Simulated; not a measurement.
# The (100) face of NaBi (slab Na2Bi3): surface electronic structure

Wanted: the bands by layer, the work function or ionisation potential, and valence spectra of the (100) face of NaBi (slab Na2Bi3).

Method: DFT, PBEsol, plane-wave PAW, default files, scalar-relativistic, in the first sound run; inputs show where later runs differ.

## (1) Starting point

The cell holds 5 atoms: 3 Bi and 2 Na. Cell: a = 3.405 Å, b = 4.867 Å, c = 19.810 Å, α = 90.0°, β = 90.0°, γ = 90.0°. It derives from NaBi. How the cell was made: not stoichiometric; both faces alike. Regions: L1, 1 atom (1 Bi); L2, 1 atom (1 Na); L3, 1 atom (1 Bi); rest, 2 atoms (1 Na and 1 Bi). Vacuum lies along c.

## (2) Relaxing the atoms

Levels and vacuum steps follow bond lengths, so the atoms are relaxed first. 1 atoms are held to stand for the bulk.

input.yaml

```yaml
crystal:
  lattice:
    - [3.40520362, 0.0, 0.0]
    - [0.0, 4.86713862, 0.0]
    - [0.0, 0.0, 19.81040724]
  atoms:
    - { symbol: Bi, position: [1.0, 1.0, 0.671889632] }
    - { symbol: Na, position: [0.5, 0.5, 0.585944816] }
    - { symbol: Bi, position: [1.0, 1.0, 0.5] }
    - { symbol: Na, position: [0.5, 0.5, 0.414055184] }
    - { symbol: Bi, position: [1.0, 1.0, 0.328110368] }
kpoints:
  mp_grid: { grid: [10, 6, 1] }
scf:
  occupations: { method: fermi_dirac, width: 0.05 }
  n_extra_bands: 8
hamiltonian:
  xc: pbesol
  pseudopotentials: { kind: paw }
output:
  forces: true
  write_potential: true
  volumetric_format: []
relax:
  f_tol: 0.03
  max_steps: 45
  constraints: [{ sites: [2] }]
```

Run with:

```console
> dft run input.yaml --threads 4 --pin off --max-ram 8192MiB --backend cpu --events-out ev --progress --plain --runs-dir out
```

Numbers of over 12 decimals in the logs are rounded to 6 here.

The log of the run:

```text
scf.n_extra_bands = 8 over 32 filled bands (N_el = 63.0): the run solves 40 bands
Engine: dft, x86_64-unknown-linux-gnu
Pseudopotentials: kind: paw
Pseudopotential: Bi, paw, valence charge 15, recommended cutoff 420 eV (normal), Bi.paw
Pseudopotential: Na, paw, valence charge 9, recommended cutoff 420 eV (normal), Na.paw
Functional definition: PBEsol
  exchange = pbesol_x
  correlation = pbesol_c
Crystal: 5 atoms, lattice volume = 328.330 Å³
Basis set: ecut = 420 eV, 6389 PW (Γ), exchange–correlation on 48×72×270 points (8 copies of the dense FFT grid, shifted against one another)
Bands: 40, of which v1, the nominal top of the filled ones, is band 32 counted from 1 (31 counted from 0)
Symmetry: 8 space group operations
Space group: Pmmm (ITA 47), of the structure as read, at distance tolerance 6.9e-5 Å
k-points: 24 of 60
Non-local potential: Bi, projectors of the file, l = 0: 2, l = 1: 2, l = 2: 2, l = 3: 2
Non-local potential: Na, projectors of the file, l = 0: 3, l = 1: 2, l = 2: 1
PAW form: soft (Blöchl's): semilocal exchange-correlation on the pseudo side does not see the compensation charge
PAW frozen core: Bi, regenerated for the run's functional, and the local potential with it (the file was generated under x = pbe(κ = 0.804, μ = 0.219515), c = pbe(β = 0.066725))
PAW frozen core: Na, regenerated for the run's functional, and the local potential with it (the file was generated under x = pbe(κ = 0.804, μ = 0.219515), c = pbe(β = 0.066725))
PAW one-centre angular grid: Bi, 590 points (default); XC on 64 Gauss nodes
PAW one-centre angular grid: Na, 110 points (default); XC on 64 Gauss nodes
Initial density: superposition of atomic densities (neutral atoms: chi_scale 0, normalization atom), corrected by the library's trained network
Initial wavefunctions: pseudopotential atomic-orbital guess
Functional: x = pbesol(κ = 0.804, μ = 0.123457), c = pbesol(β = 0.046)
SCF iter   1: F=—  HF=-39677.731499 eV  |F-HF|=—  |Δ(HF+E_count)|=         —  Δρ=2.36e-3  dr2=8.97e-2  ethr=1.77e-3  ⟨swp⟩=10.7  Hψ=5046  notcnv=0  defer=8
preconditioner: auto → LDOS  [metal: Δε(μ)=0.031 eV  Ē_g=7.979 eV  σ=0.050 eV  W_gap=0.15  n_scr=44 (ndim 8)  ℏωp=8.4 eV  f_vac=0.482  D(μ)=3.71/eV (n_scr^D=14)  β→1.0]
SCF iter   2: F=—  HF=-39677.722434 eV  |F-HF|=—  |Δ(HF+E_count)|=   9.06e-3  Δρ=1.18e-3  dr2=4.75e-3  ethr=1.42e-4  ⟨swp⟩=3.8  Hψ=2063  notcnv=0  defer=51
SCF iter   3: F=—  HF=-39677.722182 eV  |F-HF|=—  |Δ(HF+E_count)|=   2.53e-4  Δρ=7.38e-4  dr2=2.32e-3  ethr=7.53e-6  ⟨swp⟩=2.0  Hψ=1803  notcnv=0  defer=51
SCF iter   4: F=—  HF=-39677.721426 eV  |F-HF|=—  |Δ(HF+E_count)|=   7.55e-4  Δρ=9.40e-5  dr2=3.78e-5  ethr=3.69e-6  ⟨swp⟩=2.0  Hψ=1709  notcnv=0  defer=51
iter 5 did not close the SCF: its close was put off for the readings that it lacked (scf_convergence_deferred on its scf_iter line)
SCF iter   5: F=-39677.721427 eV  HF=-39677.721427 eV  |F-HF|=2.42e-7  |Δ(HF+E_count)|=   7.42e-7  Δρ=3.12e-5  dr2=3.11e-6  ethr=6.00e-8  ⟨swp⟩=2.0  Hψ=1458  notcnv=0  defer=51
SCF iter   6: F=-39677.721429 eV  HF=-39677.721429 eV  |F-HF|=6.80e-8  |Δ(HF+E_count)|=   1.40e-6  Δρ=9.31e-6  dr2=3.62e-7  ethr=4.93e-9  ⟨swp⟩=9.0  Hψ=7502  notcnv=0
SCF 1 converged in 6 iterations: F = -39677.721429 eV  dr2 = 3.62e-7
  greatest PAW one-centre occupation: 0.999 electrons in one spin orbital (limit 2), on the Na atom at site 3 (counted from 0), in its partial waves of l = 0
relax step   1: F+E_penalty+E_count = -39677.72142857 eV  Δ(F+E_penalty+E_count) = +0.000e0 eV  max|allowed force component| = 4.363e-1 eV/Å  Δτ_max = 0.0000 Å  (6 SCF iters, dr2 threshold 2.25e-5 eV, accepted)
Initial density: handed on by an earlier stage of this run
Initial wavefunctions: those handed on with the density
iter 1 solved again at ethr=8.74e-5 eV; its pass at ethr=3.10e-3 eV (dr2=5.50e-2 eV) is discarded
SCF iter   1: F=—  HF=-39677.826608 eV  |F-HF|=—  |Δ(HF+E_count)|=         —  Δρ=2.38e-3  dr2=5.62e-2  ethr=8.74e-5  ⟨swp⟩=1.5  Hψ=4067  notcnv=0  defer=38
preconditioner: auto → LDOS  [metal: Δε(μ)=0.043 eV  Ē_g=8.133 eV  σ=0.050 eV  W_gap=0.21  n_scr=44 (ndim 8)  ℏωp=8.4 eV  f_vac=0.498  D(μ)=3.00/eV (n_scr^D=8)  β→1.0]
SCF iter   2: F=—  HF=-39677.819843 eV  |F-HF|=—  |Δ(HF+E_count)|=   6.77e-3  Δρ=6.68e-4  dr2=1.87e-3  ethr=8.74e-5  ⟨swp⟩=2.2  Hψ=1132  notcnv=0  defer=38
SCF iter   3: F=—  HF=-39677.820019 eV  |F-HF|=—  |Δ(HF+E_count)|=   1.77e-4  Δρ=4.24e-4  dr2=1.36e-3  ethr=2.96e-6  ⟨swp⟩=2.0  Hψ=1537  notcnv=0  defer=40
SCF iter   4: F=—  HF=-39677.819729 eV  |F-HF|=—  |Δ(HF+E_count)|=   2.90e-4  Δρ=8.46e-5  dr2=3.34e-5  ethr=2.16e-6  ⟨swp⟩=2.0  Hψ=1484  notcnv=0  defer=45
SCF iter   5: F=-39677.819727 eV  HF=-39677.819727 eV  |F-HF|=2.01e-7  |Δ(HF+E_count)|=   2.45e-6  Δρ=2.07e-5  dr2=1.86e-6  ethr=1.89e-8  ⟨swp⟩=12.1  Hψ=8774  notcnv=0
SCF 2 converged in 5 iterations: F = -39677.819727 eV  dr2 = 1.86e-6
relax step   2: F+E_penalty+E_count = -39677.81972666 eV  Δ(F+E_penalty+E_count) = -9.830e-2 eV  max|allowed force component| = 1.485e-1 eV/Å  Δτ_max = 0.1726 Å  (5 SCF iters, dr2 threshold 1.19e-5 eV, accepted)
SCF iter   1: F=—  HF=-39677.834664 eV  |F-HF|=—  |Δ(HF+E_count)|=         —  Δρ=7.14e-4  dr2=3.00e-3  ethr=1.45e-4  ⟨swp⟩=4.7  Hψ=2280  notcnv=0  defer=57
preconditioner: auto → LDOS  [metal: Δε(μ)=0.040 eV  Ē_g=8.149 eV  σ=0.050 eV  W_gap=0.20  n_scr=44 (ndim 8)  ℏωp=8.4 eV  f_vac=0.502  D(μ)=3.19/eV (n_scr^D=10)  β→1.0]
SCF iter   2: F=—  HF=-39677.834130 eV  |F-HF|=—  |Δ(HF+E_count)|=   5.34e-4  Δρ=2.21e-4  dr2=1.91e-4  ethr=4.75e-6  ⟨swp⟩=2.0  Hψ=1382  notcnv=0  defer=58
SCF iter   3: F=—  HF=-39677.834236 eV  |F-HF|=—  |Δ(HF+E_count)|=   1.06e-4  Δρ=1.20e-4  dr2=8.50e-5  ethr=3.03e-7  ⟨swp⟩=2.0  Hψ=1495  notcnv=0  defer=58
SCF iter   4: F=—  HF=-39677.834212 eV  |F-HF|=—  |Δ(HF+E_count)|=   2.34e-5  Δρ=3.57e-5  dr2=1.03e-5  ethr=1.35e-7  ⟨swp⟩=2.0  Hψ=1474  notcnv=0  defer=58
SCF iter   5: F=-39677.834212 eV  HF=-39677.834212 eV  |F-HF|=3.86e-7  |Δ(HF+E_count)|=   4.85e-7  Δρ=7.44e-6  dr2=5.24e-7  ethr=2.19e-9  ⟨swp⟩=9.6  Hψ=7731  notcnv=0
SCF 3 converged in 5 iterations: F = -39677.834212 eV  dr2 = 5.24e-7
relax step   3: F+E_penalty+E_count = -39677.83421151 eV  Δ(F+E_penalty+E_count) = -1.448e-2 eV  max|allowed force component| = 4.618e-2 eV/Å  Δτ_max = 0.0541 Å  (5 SCF iters, dr2 threshold 1.38e-6 eV, accepted)
SCF iter   1: F=—  HF=-39677.836873 eV  |F-HF|=—  |Δ(HF+E_count)|=         —  Δρ=5.23e-4  dr2=6.38e-3  ethr=1.76e-5  ⟨swp⟩=5.4  Hψ=2844  notcnv=0  defer=57
preconditioner: auto → LDOS  [metal: Δε(μ)=0.006 eV  Ē_g=8.133 eV  σ=0.050 eV  W_gap=0.03  n_scr=44 (ndim 8)  ℏωp=8.4 eV  f_vac=0.499  D(μ)=3.34/eV (n_scr^D=14)  β→1.0]
SCF iter   2: F=—  HF=-39677.836234 eV  |F-HF|=—  |Δ(HF+E_count)|=   6.39e-4  Δρ=1.60e-4  dr2=3.51e-4  ethr=1.01e-5  ⟨swp⟩=1.2  Hψ=1156  notcnv=0  defer=57
SCF iter   3: F=—  HF=-39677.836192 eV  |F-HF|=—  |Δ(HF+E_count)|=   4.17e-5  Δρ=9.89e-5  dr2=6.66e-5  ethr=5.57e-7  ⟨swp⟩=2.0  Hψ=1469  notcnv=0  defer=57
SCF iter   4: F=—  HF=-39677.836272 eV  |F-HF|=—  |Δ(HF+E_count)|=   8.02e-5  Δρ=3.27e-5  dr2=6.15e-6  ethr=1.06e-7  ⟨swp⟩=2.0  Hψ=1472  notcnv=0  defer=57
SCF iter   5: F=—  HF=-39677.836271 eV  |F-HF|=—  |Δ(HF+E_count)|=   1.49e-6  Δρ=6.93e-6  dr2=2.64e-7  ethr=9.76e-9  ⟨swp⟩=2.0  Hψ=1464  notcnv=0  defer=57
SCF iter   6: F=-39677.836271 eV  HF=-39677.836271 eV  |F-HF|=3.85e-8  |Δ(HF+E_count)|=   3.43e-8  Δρ=2.72e-6  dr2=4.71e-8  ethr=1.59e-10  ⟨swp⟩=10.4  Hψ=6611  notcnv=0
SCF 4 converged in 6 iterations: F = -39677.836271 eV  dr2 = 4.71e-8
relax step   4: F+E_penalty+E_count = -39677.83627086 eV  Δ(F+E_penalty+E_count) = -2.059e-3 eV  max|allowed force component| = 3.327e-3 eV/Å  Δτ_max = 0.0389 Å  (6 SCF iters, accepted)
NSCF: frozen V_eff on 24 k-points
the band table was solved once a step of the walk had ended and its energy, with any forces and stress, was formed, with the checks that follow a solve (5269 applications of the Hamiltonian). They found nothing against the state; the energy, forces and stress were not computed again (output.eigenvalues in the input reference)
WARN: The output density's exchange-correlation potential varies sharply where the density is thin. Do not read a vacuum level from v_tot or v_xc, or from such a field of the output density. On a cell that repeats whose density bears no net charge and no dipole along the vacuum's axis use v_es (v_loc + v_h of the components); under efield.dipole_correction with no amplitude use v_es + v_field, which holds any externa [...]
SCF converged after 6 iterations
Free energy (F): -39677.836271 eV
Harris-Foulkes:  -39677.836271 eV  (|F-HF|=3.85e-8)
Internal energy: -39677.809918 eV  (E = F + TS)
E sigma→0 (E₀):  -39677.823094 eV
Entropy (-TS):   -0.026353 eV (-5.271 meV/atom)
Fermi energy:    1.081722 eV
--- Per-component energies (eV) ---
  E_band       = -1173.867309
  E_kinetic    = 1149.150309
  E_local      = -30625.785726  (includes V_loc(G=0)·N_el)
  E_nonlocal   = 1915.073549
  E_hartree    = 13928.196182
  E_xc         = -525.181077
  E_vxc        = -528.685521  (∫ρ·V_xc dr)
  E_paw        = -32035.794630  (= ΣΔE_a)
  E_vpaw       = -939.990629  (= ΣTr[D̂ρ^β])
  E_aug_tail   = -0.001445  (compensation charges beyond the density's cutoff)
  E_ewald      = 6516.154276
  E_core_change = 0.378644  (= ΣΔE_core)
  E_smearing   = -0.026353  (= −TS)
  E_closure    = -0.000000  (closes the sum)
  Σ components = -39677.836271   (vs F -39677.836271, Δ=0.00e0)
--- Forces (eV/Å), atoms counted from 1 ---
  atom   1  Bi     0.00000000     0.00000000    -0.00332705
  atom   2  Na     0.00000000     0.00000000     0.00136803
  atom   3  Bi     0.00000000     0.00000000     0.00000000
  atom   4  Na    -0.00000000     0.00000000    -0.00136803
  atom   5  Bi     0.00000000     0.00000000     0.00332705
  max |Σ_I F_I| component: 2.52e-29 eV/Å
--- Band table (eV; the first three rows and the last of 24) ---
  k-point 0: bands = [... 28 lower, 0.1077, 0.3681, 1.1494, 2.2569, 2.8077, 3.7533, 4.3210, 4.6055, ... 4 higher]
  k-point 1: bands = [... 28 lower, -0.2909, 0.1942, 0.5710, 2.9807, 3.4785, 4.3581, 4.6751, 5.1349, ... 4 higher]
  k-point 2: bands = [... 28 lower, -1.1469, -0.2192, 0.3509, 3.1835, 4.3749, 4.4351, 5.2656, 5.5168, ... 4 higher]
  k-point 23: bands = [... 28 lower, -0.9499, -0.5649, -0.4153, 0.4355, 1.3173, 2.0892, 3.0943, 4.4288, ... 4 higher]
--- Relaxed structure (4 steps of the walk, 4 accepted, 0 SCFs on fresh bases) ---
  F+E_penalty+E_count = -39677.83627086 eV   max|allowed force component| = 3.327e-3 eV/Å
  atoms:
    - { symbol: Bi, position: [1.0, 1.0, 0.661814] }
    - { symbol: Na, position: [0.5, 0.5, 0.590703] }
    - { symbol: Bi, position: [1.0, 1.0, 0.500000] }
    - { symbol: Na, position: [0.5, 0.5, 0.409297] }
    - { symbol: Bi, position: [1.0, 1.0, 0.338186] }
```

Run time: 13 s. Hardware: 4 threads of Intel Xeon at 2.60GHz (Ice Lake), shared host; peak memory 0.84 GiB.

Step by step:

```
step  energy less that of the first step (eV)  largest force component (eV/Å)
   1                                   0.0000                          0.4363
   2                                  -0.0983                          0.1485
   3                                  -0.1128                          0.0462
   4                                  -0.1148                          0.0033
```

The run keeps the 8 symmetry operations that it works with, so distortions that break them were not tested.

The atoms that moved most (Å):

```
atom     dx     dy      dz  length
 Bi5  0.000  0.000   0.200   0.200
 Bi1  0.000  0.000  -0.200   0.200
 Na4  0.000  0.000  -0.094   0.094
 Na2  0.000  0.000   0.094   0.094
```

Final coordinates:

```xyz
5
Lattice="3.4052 0.0000 0.0000 0.0000 4.8671 0.0000 0.0000 0.0000 19.8104" Properties=species:S:1:pos:R:3
Bi    3.4052    4.8671   13.1108
Na    1.7026    2.4336   11.7021
Bi    3.4052    4.8671    9.9052
Na    1.7026    2.4336    8.1083
Bi    3.4052    4.8671    6.6996
```

Numbers from this step:

```yaml
free_energy: -39677.8363 eV
energy_at_zero_smearing: -39677.8231 eV
smearing_term_ts: 0.02635 eV
fermi_energy: 1.082 eV
symmetry_operations: 8
work_function_upper_face: 4.469 eV
work_function_lower_face: 4.469 eV
```

The relaxation ends 23 meV an atom lower, with a largest force component of 0.0033 eV/Å on the free atoms.

## (3) Bands by layer

The main run: bands along the zone's path, each state's share in the top and middle regions, the DOS and the planar potential.

input.yaml

```yaml
crystal:
  lattice:
    - [3.40520362, 0.0, 0.0]
    - [0.0, 4.86713862, 0.0]
    - [0.0, 0.0, 19.81040724]
  atoms:
    - { symbol: Bi, position: [1.0, 1.0, 0.661814403] }
    - { symbol: Na, position: [0.5, 0.5, 0.5907030723] }
    - { symbol: Bi, position: [1.0, 1.0, 0.5] }
    - { symbol: Na, position: [0.5, 0.5, 0.4092969277] }
    - { symbol: Bi, position: [1.0, 1.0, 0.338185597] }
kpoints:
  mp_grid: { grid: [12, 8, 1] }
scf:
  occupations: { method: fermi_dirac, width: 0.05 }
  n_extra_bands: 10
hamiltonian:
  xc: pbesol
  pseudopotentials: { kind: paw }
output:
  forces: true
  write_potential: true
  volumetric_format: []
  efg: { contact_densities: true }
  dos:
    projected: true
    de: 0.05
    e_range: [-30, 12]
    method: { smearing: { sigma: 0.15, scheme: gaussian } }
  eigenstates:
    kpoints:
      - [0.5, 0.0, 0.0]
      - [0.46428571, 0.0, 0.0]
      - [0.42857143, 0.0, 0.0]
      - [0.39285714, 0.0, 0.0]
      - [0.35714286, 0.0, 0.0]
      - [0.32142857, 0.0, 0.0]
      # [... 40 more points ...]
      - [0.5, 0.1, 0.0]
      - [0.5, 0.05, 0.0]
    e_range: [-8.0, 4.0]
    unfold:
      supercell_matrix: [[1, 0, 0], [0, 1, 0], [0, 0, 1]]
      layers:
        axis: 3
        edges: [0.136271, 0.431972, 0.432072, 0.567927, 0.568027, 0.863728]
```

The log of the run:

```text
[...]
Bi: output.efg is read without spin–orbit coupling, which moves field gradients at and beside such atoms by some per cent and up to a factor of two; PAW files take it under magnetization.noncollinear and magnetization.spin_orbit
[...]
Crystal: 5 atoms, lattice volume = 328.330 Å³
Basis set: ecut = 420 eV, 6389 PW (Γ), exchange–correlation on 48×72×270 points (8 copies of the dense FFT grid, shifted against one another)
Bands: 42, of which v1, the nominal top of the filled ones, is band 32 counted from 1 (31 counted from 0)
Symmetry: 8 space group operations
[...]
k-points: 35 of 96
[...]
SCF iter   1: F=—  HF=-39677.869519 eV  |F-HF|=—  |Δ(HF+E_count)|=         —  Δρ=2.21e-3  dr2=3.36e-2  ethr=1.77e-3  ⟨swp⟩=10.7  Hψ=8115  notcnv=0  defer=17
[...]
SCF iter   7: F=-39677.862382 eV  HF=-39677.862382 eV  |F-HF|=2.14e-9  |Δ(HF+E_count)|=   1.39e-7  Δρ=1.68e-6  dr2=1.42e-8  ethr=1.59e-10  ⟨swp⟩=19.3  Hψ=11832  notcnv=0
SCF 1 converged in 7 iterations: F = -39677.862382 eV  dr2 = 1.42e-8
[...]
NSCF: frozen V_eff on 48 k-points
[...]
SCF converged after 7 iterations
Free energy (F): -39677.862382 eV
[...]
Internal energy: -39677.839431 eV  (E = F + TS)
E sigma→0 (E₀):  -39677.850906 eV
Entropy (-TS):   -0.022951 eV (-4.590 meV/atom)
Fermi energy:    1.093552 eV
[...]
--- Forces (eV/Å), atoms counted from 1 ---
  atom   1  Bi     0.00000000     0.00000000    -0.01130051
  atom   2  Na     0.00000000     0.00000000     0.05511177
  atom   3  Bi     0.00000000     0.00000000     0.00000000
  atom   4  Na     0.00000000     0.00000000    -0.05511177
  atom   5  Bi     0.00000000     0.00000000     0.01130051
  max |Σ_I F_I| component: 1.73e-18 eV/Å
--- PAW observables at the nuclei: V_zz in 10²¹ V/m², potentials from the cell's mean, atoms counted from 1 ---
  atom   1  Bi V_zz =   -44.911274   η = 0.0104   by run symmetry: allowed
            electrostatic potential = -17820.015340 V   contact ρ = 17883833.639263 e/Å³
  atom   2  Na V_zz =    -0.426034   η = 0.3629   by run symmetry: allowed
            electrostatic potential = -972.786641 V   contact ρ = 5877.037272 e/Å³
  atom   3  Bi V_zz =   -56.862427   η = 0.3174   by run symmetry: allowed
            electrostatic potential = -17819.847775 V   contact ρ = 17883831.705386 e/Å³
  atom   4  Na V_zz =    -0.426034   η = 0.3629   by run symmetry: allowed
            electrostatic potential = -972.786641 V   contact ρ = 5877.037272 e/Å³
  atom   5  Bi V_zz =   -44.911274   η = 0.0104   by run symmetry: allowed
            electrostatic potential = -17820.015340 V   contact ρ = 17883833.639263 e/Å³
--- Band table (eV; the first three rows and the last of 35) ---
  k-point 0: bands = [... 28 lower, 0.1085, 0.3843, 1.1144, 2.1948, 2.7884, 3.7429, 4.2112, 4.6010, ... 6 higher]
  k-point 1: bands = [... 28 lower, -0.0375, 0.1665, 0.7520, 2.9005, 2.9420, 4.2329, 4.3147, 4.9995, ... 6 higher]
  k-point 2: bands = [... 28 lower, -0.7481, 0.1015, 0.2838, 3.0527, 4.2866, 4.4928, 4.7473, 5.2388, ... 6 higher]
  k-point 34: bands = [... 28 lower, -1.0269, -0.6273, -0.4580, 0.4530, 1.2951, 2.0975, 3.0026, 4.4277, ... 6 higher]
```

Wall time 13 s (4 threads); peak memory 0.99 GiB.

The column dr2 measures how far the density is from self-consistency, as an energy; F and HF (Harris–Foulkes) agree once it is small.

This step gave:

```
free energy                                    : -39677.8624 eV
energy at zero smearing                        : -39677.8509 eV
smearing term TS                               : 0.02295 eV
Fermi energy                                   : 1.094 eV
zero of energy                                 : Fermi level
share of occupied states in no projected shell : 0.0029 of the occupied states in the window
DOS at the Fermi level                         : 2.679 states/eV/cell
work function, upper face                      : 4.489 eV
work function, lower face                      : 4.489 eV
```

(Continued in part 2 of 3.)

[Logs are printed without paths, hosts, clocks, repeated set-up lines and the standing remarks that a program may print on its own settings, such as how far it seeks lower states.]

[Hosts, paths, dates, database ids (printed as entryN), source tags and the programs' standing remarks are cut or masked in the printed files.]

[Maps of the electrostatic potential energy from the program leave out the sawtooth potential of an applied field or a dipole correction, so their vacuum need not be flat; work functions include it.]
